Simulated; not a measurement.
**SnSe2 (P-3m1): cost and accuracy of phonon frequencies**

Aim: how much do the phonons of SnSe2 (P-3m1) hang on the functional and the potentials, and what does each cost?

Calculated with an electronic-structure code; DFT PBEsol, scalar-relativistic, plane waves, PAW; PAW set soft_1, in the first sound run; inputs show where later runs differ.

**What experiment says.**

For SnSe2, H1 hexagonal (CdI2-type, 1T) (commercial single crystal, neon medium, low pressure (value not stated), 300 K), “Unusual pressure-induced periodic lattice distortion in SnSe2” (2018, arxiv:1807.04993) gives, by Raman in diamond anvil cell, 488 nm excitation: Raman mode (Eg, approximate position in the low-pressure spectrum) about 120 cm⁻¹ [Rounded position in the low-pressure spectrum; exact pressure not stated, may not be …]; Raman mode (A1g, approximate position in the low-pressure spectrum) about 190 cm⁻¹ [Rounded position in the low-pressure spectrum; exact pressure not stated, may not be …].

This is a report of a sequence of runs, with most program output left out.

In doubt: the program warns that the response may not be converged on this k-mesh (step 5), which bears on the force constants and all frequencies.

## (1) The starting structure

The structure is trigonal, space group P-3m1 (No. 164). Conventional cell: a = 3.811 Å, b = 3.811 Å, c = 6.136 Å, α = 90.00°, β = 90.00°, γ = 120.00°. Sn has 6 Se at 2.68 Å nearest. Nearest to Se lie 3 Sn at 2.68 Å. Farther neighbours and most contacts between anions are not listed.

## (2) Relaxation, k-mesh 9×9×4

The cell and atoms are relaxed, since residual forces and stress would shift the frequencies.

Input file input.yaml:

```yaml
crystal:
  lattice:
    - [3.811, 0.0, 0.0]
    - [-1.9055, 3.3004228138, 0.0]
    - [0.0, 0.0, 6.136]
  atoms:
    - { symbol: Sn, position: [0.0, 0.0, 0.0] }
    - { symbol: Se, position: [0.3333333333, 0.6666666667, 0.249] }
    - { symbol: Se, position: [0.6666666667, 0.3333333333, 0.751] }
kpoints:
  mp_grid: { grid: [9, 9, 4] }
hamiltonian:
  xc: pbesol
  pseudopotentials: { kind: paw, paw: { folder: soft_1 }, xc_functional: pbe }
scf:
  occupations: { method: gaussian, width: 0.02 }
output:
  forces: true
  stress: true
  eigenvalues: true
relax:
  adjacent_minimum: "off"
  f_tol: 0.005
  max_steps: 80
  cell: { stress_tol: 0.05 }
```

Launch:

```
dft run input.yaml --threads 8 --pin off --max-ram 16384MiB --backend cpu --events-out ev --progress --plain --runs-dir out
```

It took 4 s on 8 threads of Arm Neoverse V2, shared host; peak memory 0.49 GiB; 27 s of CPU time.

The steps of the relaxation:

```csv
step,energy less that of the first step (eV),largest force component (eV/Å),pressure (GPa),volume (Å³)
1,0.0000,0.6021,2.49,77.18
2,0.1333,1.0801,-2.98,76.22
3,-0.0355,0.0795,-0.33,77.44
4,-0.0362,0.0001,0.00,77.54
5*,-0.0362,0.0001,0.00,77.54
```

Relaxation steps marked * repeat the geometry before them on a plane-wave basis chosen anew for their cell, so energy and pressure can jump there. Relaxation step 2 was tried and not accepted.

The run keeps the 12 symmetry operations that it works with, so distortions that break them were not tested.

```csv
"conventional cell, symmetrised",before,after,change
a (Å),3.811,3.819,+0.2 %
b (Å),3.811,3.819,+0.2 %
c (Å),6.136,6.139,+0.1 %
volume (Å³/atom),25.73,25.85,+0.5 %
```

The atoms that moved most (Å, as changes of fractional coordinates times the final cell):

```csv
atom,dx,dy,dz,length
Se3,0.000,0.000,-0.057,0.057
Se2,0.000,0.000,0.057,0.057
```

The relaxed structure:

```xyz
3
Lattice="3.8189 0.0000 0.0000 -1.9095 3.3073 0.0000 0.0000 0.0000 6.1394" Properties=species:S:1:pos:R:3 pbc="T T T"
Sn    0.0000    0.0000    0.0000
Se    0.0000    2.2049    1.5862
Se    1.9095    1.1024    4.5532
```

This step gave:

* pressure: -0.004050 GPa
* gap on the k-mesh: 0.5970 eV
* volume per atom: 25.85 Å³
* direct gap on mesh: 0.9706 eV

In this step the volume went from 25.73 to 25.85 Å³/atom.

## (3) Relaxation, k-mesh 9×9×6

The relaxation is repeated from its end, on the mesh and smearing that suit the cell and gap now reached.

input.yaml, the sections that differ from step 2:

```yaml
crystal:
  lattice:
    - [3.8189436912, 0.0, 0.0]
    - [-1.9094718456, 3.3073022522, 0.0]
    - [0.0, 0.0, 6.1394295021]
  atoms:
    - { symbol: Sn, position: [0.0, 0.0, 0.0] }
    - { symbol: Se, position: [0.3333333333, 0.6666666667, 0.2583609954] }
    - { symbol: Se, position: [0.6666666667, 0.3333333333, 0.7416390046] }
kpoints:
  mp_grid: { grid: [9, 9, 6] }
# hamiltonian, scf, output, relax: as in step 2
```

Run time: 2.1 s. Hardware: 8 threads; peak memory 0.51 GiB.

Little changed from the start: no atom moved by 0.005 Å and no cell edge by 0.1 %.

This step gave:

- pressure: 3.49e-4 GPa
- gap on the k-mesh: 0.4785 eV
- direct gap on mesh: 0.9707 eV

In this step the volume went from 25.85 to 25.85 Å³/atom.

## (4) Tight relaxation

Phonons need a cell at rest on their own settings, so the relaxation is repeated with tight tolerances on forces and stress on the k mesh and occupations of the first response run.

input.yaml: that of step 3 with these lines changed.

```diff
@@ -15,3 +15,3 @@
 scf:
-  occupations: { method: gaussian, width: 0.02 }
+  occupations: { method: fixed }
 output:
@@ -22,4 +22,4 @@
   adjacent_minimum: "off"
-  f_tol: 0.005
-  max_steps: 80
-  cell: { stress_tol: 0.05 }
+  f_tol: 0.001
+  max_steps: 60
+  cell: { stress_tol: 0.01 }
```

Elapsed: 4.7 s, on 8 threads; peak memory 0.52 GiB.

Relaxation path:

```csv
step,energy less that of the first step (eV),largest force component (eV/Å),pressure (GPa),volume (Å³)
1,0.0000,0.0041,0.00,77.54
2,0.0000,0.0102,0.02,77.66
3,0.0000,0.0029,0.01,77.65
4,0.0000,0.0005,0.00,77.70
5*,0.0000,0.0005,0.00,77.70
```

Relaxation steps marked * repeat the geometry before them on a plane-wave basis chosen anew for their cell, so energy and pressure can jump there.

Forces are held to the 12 operations that the run works with; a distortion that breaks them can't arise in this run.

```csv
"conventional cell, symmetrised",before,after,change
a (Å),3.819,3.818,-0.0 %
b (Å),3.819,3.818,-0.0 %
c (Å),6.139,6.154,+0.2 %
volume (Å³/atom),25.85,25.90,+0.2 %
```

The relaxed structure:

```xyz
3
Lattice="3.8180 0.0000 0.0000 -1.9090 3.3065 0.0000 0.0000 0.0000 6.1544" Properties=species:S:1:pos:R:3 pbc="T T T"
Sn    0.0000    0.0000    0.0000
Se    0.0000    2.2044    1.5862
Se    1.9090    1.1022    4.5681
```

This step gave:

```yaml
pressure: 0.001102 GPa
gap_on_the_k_mesh: 0.4924 eV
volume_per_atom: 25.90 Å³
direct_gap_on_mesh: 0.9915 eV
```

The largest force component left is 0.52 meV/Å and the pressure is 0.001 GPa, within the tolerances set. The cell now holds 25.90 Å³/atom.

## (5) Phonons at this level, cutoff 420 eV, k-mesh 9×9×6

Phonons at the base level, against which the other rungs are read.

input.yaml, the sections that differ from step 4:

```yaml
crystal:
  lattice:
    - [3.8180466256, 0.0, 0.0]
    - [-1.9090233128, 3.3065253706, 0.0]
    - [0.0, 0.0, 6.1543938028]
  atoms:
    - { symbol: Sn, position: [0.0, 0.0, 0.0] }
    - { symbol: Se, position: [0.3333333333, 0.6666666667, 0.2577420244] }
    - { symbol: Se, position: [0.6666666667, 0.3333333333, 0.7422579756] }
output:
  eigenvalues: true
phonons:
  method: dfpt
  dielectric: true
  rigid_motions: translations
  raman: true
# kpoints, hamiltonian, scf: as in step 4
# relax: removed
```

It took 13 min on 8 threads; peak memory 4.8 GiB; 1.6 h of CPU time.

This step gave:

| Item | Value |
| --- | --- |
| sum-rule residual before enforcement | 8.27e-5 eV/Å² |
| miss of the charge sum rule | 0.09237 e |
| estimated error of the dielectric tensor | 0.1291 |
| estimated error of the Born charges | 0.1143 e |
| point group | -3m |
| highest optical mode at the zone centre (no LO-TO term) | 243.9 cm⁻¹ |
| lowest optical zone-centre mode | 118.5 cm⁻¹ |
| mean high-frequency dielectric constant | 12.22 |
| largest Born charge (third of the trace) | 4.141 e |
| mean static dielectric constant | 20.34 |
| top of the zone-centre spectrum with the field | 251.6 cm⁻¹ |

Without the LO-TO term. Patterns of degenerate modes are one choice out of their space. The modes at Γ (shares of kinetic energy by element, %):

```csv
mode,frequency (cm⁻¹),symmetry,Sn %,Se %
1,0.0,acoustic,43,57
2,0.0,acoustic,43,57
3,0.0,acoustic,43,57
4,118.5,Eg,0,100
5,118.5,Eg,0,100
6,144.2,Eu,57,43
7,144.2,Eu,57,43
8,180.0,A1g,0,100
9,243.9,A2u,57,43
```

Displacements in mode 5 (118.5 cm⁻¹), the largest set to 1:
```
Sn1  0.00  0.00  0.00
Se2 -1.00  0.18  0.00
Se3  1.00 -0.18  0.00
```

Displacements in mode 6 (144.2 cm⁻¹), the largest set to 1:
```
Sn1  1.00  0.00  0.00
Se2 -0.75  0.00  0.00
Se3 -0.75  0.00  0.00
```

Optical modes at the zone centre, without and with the macroscopic field of the longitudinal modes; each column is sorted by frequency, so a row need not hold one and the same mode. Modes with and without the field, by row:

```csv
rank among optical modes,no field (cm⁻¹),"q along (1, 0, 0) (cm⁻¹)","q along (0, 0, 1) (cm⁻¹)"
1,118.5,118.5,118.5
2,118.5,118.5,118.5
3,144.2,144.2,144.2
4,144.2,180,144.2
5,180,200.8,180
6,243.9,243.9,251.6
```

High-frequency dielectric tensor, which the program warns is not settled by the k meshes in reach. Tensor:

```csv
,x,y,z
x,12.58,0,0
y,0,12.58,0
z,0,0,11.5
```

Born charge (rows field, columns displacement) (e), principal values of the symmetric part by kind of site:

```csv
atom,atoms with these values,low,middle,high,mean
Sn1,1,2.17,5.13,5.13,4.14
Se2,2,-2.56,-2.56,-1.09,-2.07
```

In full for Se2:

```
-2.56  0.00  0.00
 0.00 -2.56  0.00
 0.00  0.00 -1.09
```

Transverse modes. Infrared lines, with heights relative to the strongest:

```csv
position (cm⁻¹),label,relative intensity
118,Eg,0.0
144,Eu,100
180,A1g,0.0
244,A2u,9.0
```

Activity x (w_L - w)^4 (n + 1)/w, 532 nm, 300 K; the log calls the Raman tensors unconverged in the k mesh, so the heights are rough; the tensors are static ones, while 532 nm light lies above the computed direct gap, where resonance would change the heights; modes without the macroscopic field alone. Raman lines, with heights relative to the strongest:

```csv
position (cm⁻¹),label,relative intensity
118,Eg,3.0
144,Eu,0.0
180,A1g,100
244,A2u,0.0
```

Acoustic zeros apart, the lowest mode solved is real, 118 cm⁻¹.

The log warns of the k mesh: “the force constants stand on the 9×9×6 k-mesh, whose period is 9.42 times the interband length at k = (0.0000, 0.0000, 0.0000), direct gap 0.991 eV, under 14: take them and everything formed from them as unconverged”.

## (6) Relaxation at the next level, cutoff 420 eV, k-mesh 9×9×6

LDA is the simplest rung. It overbinds, so a smaller cell is to be expected. The cell is relaxed at this level first, starting from the base cell; the level goes from PBEsol, PAW; PAW set soft_1 to LDA, PAW; PAW set soft_1.

This step: DFT LDA, scalar-relativistic, plane waves, PAW; PAW set soft_1.

input.yaml, the sections that differ from step 5:

```yaml
hamiltonian:
  xc: lda
  pseudopotentials: { kind: paw, paw: { folder: soft_1 }, xc_functional: pbe }
output:
  forces: true
  stress: true
  eigenvalues: true
relax:
  adjacent_minimum: "off"
  f_tol: 0.001
  max_steps: 60
  cell: { stress_tol: 0.01 }
# crystal, kpoints, scf: as in step 5
# phonons: removed
```

It took 7.6 s on 8 threads; peak memory 0.5 GiB; 54 s of CPU time.

Step by step:

```csv
step,energy less that of the first step (eV),largest force component (eV/Å),pressure (GPa),volume (Å³)
1,0.0000,0.1074,-1.65,77.70
2,-0.0075,0.0353,1.36,72.68
3,-0.0166,0.0763,0.17,74.37
4,-0.0180,0.0006,-0.05,74.01
5,-0.0182,0.0221,0.08,73.77
6,-0.0182,0.0005,0.00,73.71
7,-0.0182,0.0000,0.00,73.70
8*,-0.0178,0.0001,0.00,73.70
```

Relaxation steps marked * repeat the geometry before them on a plane-wave basis chosen anew for their cell, so energy and pressure can jump there.

Forces are held to the 12 operations that the run works with; a distortion that breaks them can't arise in this run.

```csv
"conventional cell, symmetrised",before,after,change
a (Å),3.818,3.800,-0.5 %
b (Å),3.818,3.800,-0.5 %
c (Å),6.154,5.893,-4.3 %
volume (Å³/atom),25.90,24.57,-5.1 %
```

The atoms that moved most (Å, as changes of fractional coordinates times the final cell):

```csv
atom,dx,dy,dz,length
Se2,0.000,0.000,0.057,0.057
Se3,0.000,0.000,-0.057,0.057
```

Final coordinates:

```
Sn Se
1.0
     3.80012    0.00000    0.00000
    -1.90006    3.29100    0.00000
     0.00000    0.00000    5.89276
Sn Se
1 2
Cartesian
  0.0000 0.0000 0.0000
  0.0000 2.1940 1.5763
  1.9001 1.0970 4.3165
```

Numbers from this step:

```
pressure           : 2.75e-4 GPa
gap on the k-mesh  : 0.2068 eV
volume per atom    : 24.57 Å³
direct gap on mesh : 0.6822 eV
```

The volume is 24.57 Å³/atom, -5.1 % against the base level.

## (7) Phonons at this level, cutoff 420 eV, k-mesh 9×9×6 (run 2)

Phonons at this level's own cell.

input.yaml, the sections that differ from step 6:

```yaml
crystal:
  lattice:
    - [3.8001186668, 0.0, 0.0]
    - [-1.9000593334, 3.2909993028, 0.0]
    - [0.0, 0.0, 5.8927623395]
  atoms:
    - { symbol: Sn, position: [0.0, 0.0, 0.0] }
    - { symbol: Se, position: [0.3333333333, 0.6666666667, 0.2674899698] }
    - { symbol: Se, position: [0.6666666667, 0.3333333333, 0.7325100302] }
output:
  eigenvalues: true
phonons:
  method: dfpt
# kpoints, hamiltonian, scf: as in step 6
# relax: removed
```

Run time: 16 s. Hardware: 8 threads; peak memory 1.2 GiB.

The highest optical mode at the zone centre (no LO-TO term) is 241.9 cm⁻¹, -2.1 cm⁻¹ against the base run, at a volume -5.1 % from the base. Acoustic zeros apart, the lowest mode solved is real, 127 cm⁻¹.

## (8) Relaxation at the next level, cutoff 420 eV, k-mesh 9×9×6 (run 2)

PBE is the common GGA; it tends to give cells a little large. The cell is relaxed at this level first, starting from the base cell; the level goes from PBEsol, PAW; PAW set soft_1 to PBE, PAW; PAW set soft_1.

This step: DFT PBE, scalar-relativistic, plane waves, PAW; PAW set soft_1.

Input file input.yaml:

```yaml
crystal:
  lattice:
    - [3.8180466256, 0.0, 0.0]
    - [-1.9090233128, 3.3065253706, 0.0]
    - [0.0, 0.0, 6.1543938028]
  atoms:
    - { symbol: Sn, position: [0.0, 0.0, 0.0] }
    - { symbol: Se, position: [0.3333333333, 0.6666666667, 0.2577420244] }
    - { symbol: Se, position: [0.6666666667, 0.3333333333, 0.7422579756] }
kpoints:
  mp_grid: { grid: [9, 9, 6] }
hamiltonian:
  xc: pbe
  pseudopotentials: { kind: paw, paw: { folder: soft_1 } }
scf:
  occupations: { method: fixed }
output:
  forces: true
  stress: true
  eigenvalues: true
relax:
  adjacent_minimum: "off"
  f_tol: 0.001
  max_steps: 60
  cell: { stress_tol: 0.01 }
```

The job ended after 16 s (8 threads; peak memory 0.55 GiB).

The steps of the relaxation:

```csv
step,energy less that of the first step (eV),largest force component (eV/Å),pressure (GPa),volume (Å³)
1,0.0000,0.1594,2.97,77.70
2,-0.0166,0.1304,-1.03,87.94
3,-0.0469,0.1579,-0.66,85.26
4,-0.0526,0.0004,0.18,85.28
5,-0.0545,0.0259,0.26,86.22
6,-0.0564,0.0226,0.15,88.29
7,-0.0566,0.0076,-0.03,89.31
8,-0.0566,0.0068,0.02,89.26
9,-0.0566,0.0000,0.00,89.27
10*,-0.0581,0.0006,0.02,89.27
11,-0.0582,0.0006,0.01,89.76
12,-0.0583,0.0020,0.01,90.28
13,-0.0583,0.0010,0.01,90.87
14,-0.0583,0.0001,0.00,90.97
15*,-0.0584,0.0000,0.00,90.97
```

Relaxation steps marked * repeat the geometry before them on a plane-wave basis chosen anew for their cell, so energy and pressure can jump there.

The run keeps the 12 symmetry operations that it works with, so distortions that break them were not tested.

```csv
cell as run,before,after,change
a (Å),3.818,3.872,+1.4 %
b (Å),3.818,3.872,+1.4 %
c (Å),6.154,7.007,+13.9 %
volume (Å³/atom),25.90,30.32,+17.1 %
```

The atoms that moved most (Å, as changes of fractional coordinates times the final cell):

```csv
atom,dx,dy,dz,length
Se3,0.000,0.000,0.212,0.212
Se2,0.000,0.000,-0.212,0.212
```

Final coordinates:

```
Sn Se
1.0
     3.87177    0.00000    0.00000
    -1.93588    3.35305    0.00000
     0.00000    0.00000    7.00745
Sn Se
1 2
Direct
  0.00000 0.00000 0.00000
  0.33333 0.66667 0.22754
  0.66667 0.33333 0.77246
```

The volume is 30.32 Å³/atom, +17.1 % against the base level.

The cell grew by 17.1 % in volume. First to last step the energy falls by 0.058 eV, across changes of basis; the largest move, 0.21 Å, is that of Se3 and 1 other atom alike.

## (9) Phonons at this level, cutoff 420 eV, k-mesh 9×9×6 (run 3)

input.yaml, the sections that differ from step 8:

```yaml
crystal:
  lattice:
    - [3.8717661175, 0.0, 0.0]
    - [-1.9358830588, 3.3530478153, 0.0]
    - [0.0, 0.0, 7.0074450255]
  atoms:
    - { symbol: Sn, position: [0.0, 0.0, 0.0] }
    - { symbol: Se, position: [0.3333333333, 0.6666666667, 0.2275406446] }
    - { symbol: Se, position: [0.6666666667, 0.3333333333, 0.7724593554] }
output:
  eigenvalues: true
phonons:
  method: dfpt
# kpoints, hamiltonian, scf: as in step 8
# relax: removed
```

Wall time 19 s (8 threads); peak memory 1.4 GiB.

The highest optical mode at the zone centre (no LO-TO term) is 241.7 cm⁻¹, -2.3 cm⁻¹ against the base run, at a volume +17.1 % from the base. Acoustic zeros apart, the lowest mode solved is real, 106 cm⁻¹.

## (10) Relaxation at the next level, cutoff 420 eV, k-mesh 9×9×6 (run 3)

PBE is the common GGA; it tends to give cells a little large. A dispersion correction is added, which pulls weakly bound parts together and so changes the cell and the soft modes. The cell is relaxed at this level first, starting from the base cell; the level goes from PBEsol, PAW; PAW set soft_1 to PBE+D3(BJ), PAW; PAW set soft_1. More than one thing changes, so a shift can't be laid on one alone.

This step: DFT PBE+D3(BJ), scalar-relativistic, plane waves, PAW; PAW set soft_1.

Input file input.yaml:

```yaml
crystal:
  lattice:
    - [3.8180466256, 0.0, 0.0]
    - [-1.9090233128, 3.3065253706, 0.0]
    - [0.0, 0.0, 6.1543938028]
  atoms:
    - { symbol: Sn, position: [0.0, 0.0, 0.0] }
    - { symbol: Se, position: [0.3333333333, 0.6666666667, 0.2577420244] }
    - { symbol: Se, position: [0.6666666667, 0.3333333333, 0.7422579756] }
kpoints:
  mp_grid: { grid: [9, 9, 6] }
hamiltonian:
  xc: pbe
  dispersion: d3bj
  pseudopotentials: { kind: paw, paw: { folder: soft_1 } }
scf:
  occupations: { method: fixed }
output:
  forces: true
  stress: true
  eigenvalues: true
relax:
  adjacent_minimum: "off"
  f_tol: 0.001
  max_steps: 60
  cell: { stress_tol: 0.01 }
```

Elapsed: 7.2 s, on 8 threads; peak memory 0.51 GiB.

Relaxation path:

```csv
step,energy less that of the first step (eV),largest force component (eV/Å),pressure (GPa),volume (Å³)
1,0.0000,0.1692,0.68,77.70
2,0.0092,0.3632,-0.85,76.54
3,-0.0056,0.0092,-0.09,77.46
4,-0.0067,0.0193,-0.05,76.93
5,-0.0069,0.0080,0.01,76.75
6,-0.0070,0.0000,0.00,76.73
7*,-0.0069,0.0000,0.00,76.73
```

Relaxation steps marked * repeat the geometry before them on a plane-wave basis chosen anew for their cell, so energy and pressure can jump there. Relaxation step 2 was tried and not accepted.

The run keeps the 12 symmetry operations that it works with, so distortions that break them were not tested.

```csv
"conventional cell, symmetrised",before,after,change
a (Å),3.818,3.840,+0.6 %
b (Å),3.818,3.840,+0.6 %
c (Å),6.154,6.009,-2.4 %
volume (Å³/atom),25.90,25.58,-1.2 %
```

The atoms that moved most (Å, as changes of fractional coordinates times the final cell):

```csv
atom,dx,dy,dz,length
Se2,0.000,0.000,0.045,0.045
Se3,0.000,0.000,-0.045,0.045
```

The relaxed structure:

```xyz
3
Lattice="3.8399 0.0000 0.0000 -1.9199 3.3254 0.0000 0.0000 0.0000 6.0089" Properties=species:S:1:pos:R:3 pbc="T T T"
Sn    0.0000    0.0000    0.0000
Se    0.0000    2.2170    1.5933
Se    1.9199    1.1085    4.4156
```

The volume is 25.58 Å³/atom, -1.2 % against the base level.

The cell shrank by 1.2 % in volume. From the first step to the last the energy fell by 0.007 eV, across changes of basis, and the largest move was 0.045 Å (Se2 and 1 other atom alike).

[end of part 1 of 2]

[Logs are printed without paths, hosts, clocks, repeated set-up lines and the standing remarks that a program may print on its own settings, such as how far it seeks lower states.]

[Hosts, paths, dates, database ids (printed as entryN), source tags and the programs' standing remarks are cut or masked in the printed files.]
